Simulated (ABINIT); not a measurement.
Planning a run of ABINIT 10.8.3.22 (patched build) on Ca2FeH6 (Fm-3m). The input:

```
acell 3*1.0 Angstrom
rprim 
  0.000000000000 3.496077550000 3.496077550000
  3.496077550000 0.000000000000 3.496077550000
  3.496077550000 3.496077550000 0.000000000000
ntypat 3
znucl 20 26 1
natom 9
typat 1 1 2 3 3 3 3 3 3
xred 
  0.250000000000 0.250000000000 0.250000000000
  0.750000000000 0.750000000000 0.750000000000
  0.000000000000 0.000000000000 0.000000000000
  0.771967350000 0.228032650000 0.228032650000
  0.228032650000 0.771967350000 0.771967350000
  0.228032650000 0.771967350000 0.228032650000
  0.771967350000 0.228032650000 0.771967350000
  0.228032650000 0.228032650000 0.771967350000
  0.771967350000 0.771967350000 0.228032650000
pp_dirpath "pseudos"
pseudos "Ca.upf, Fe.upf, H.upf"
ecut 39
ngkpt 2 2 2
nshiftk 1
shiftk 0 0 0
kptopt 1
chksymbreak 0
iscf -2
irdden 1
istwfk *1
nband 302
nbdbuf 26
tolwfr 1e-09
nstep 60
prtvol 0
indata_prefix "in"
outdata_prefix "out"
tmpdata_prefix "tmp"
```

```sh
abinit run.abi > log
```

**Question.** How long will it take on 1 MPI rank of Arm Neoverse V2, shared host, and how much memory?

It took 4.2 min; on shared hardware allow 2.1 min to 8.4 min. Peak host memory was 0.19 GiB.

[Paths, hosts, dates, memory and timing lines, banners, echoed tables and standing remarks are left out of the program output.]

[Logs are printed without paths, hosts, clocks, repeated set-up lines and the standing remarks that a program may print on its own settings, such as how far it seeks lower states.]

[Runs of the session that timed out or met a known fault of the program may be left out.]

[Hosts, paths, dates, database ids (printed as entryN), source tags and the programs' standing remarks are cut or masked in the printed files.]

[G0W0 gaps are taken among the corrected bands and points alone; a level outside them can change the order at an edge.]

[Where the unnamed code stands beside ABINIT at settings called matched, ABINIT's density can come from a denser mesh and the files from another edition; pairs whose starting gaps differed by over 0.03 eV were left out, so agreement reads better than it is.]
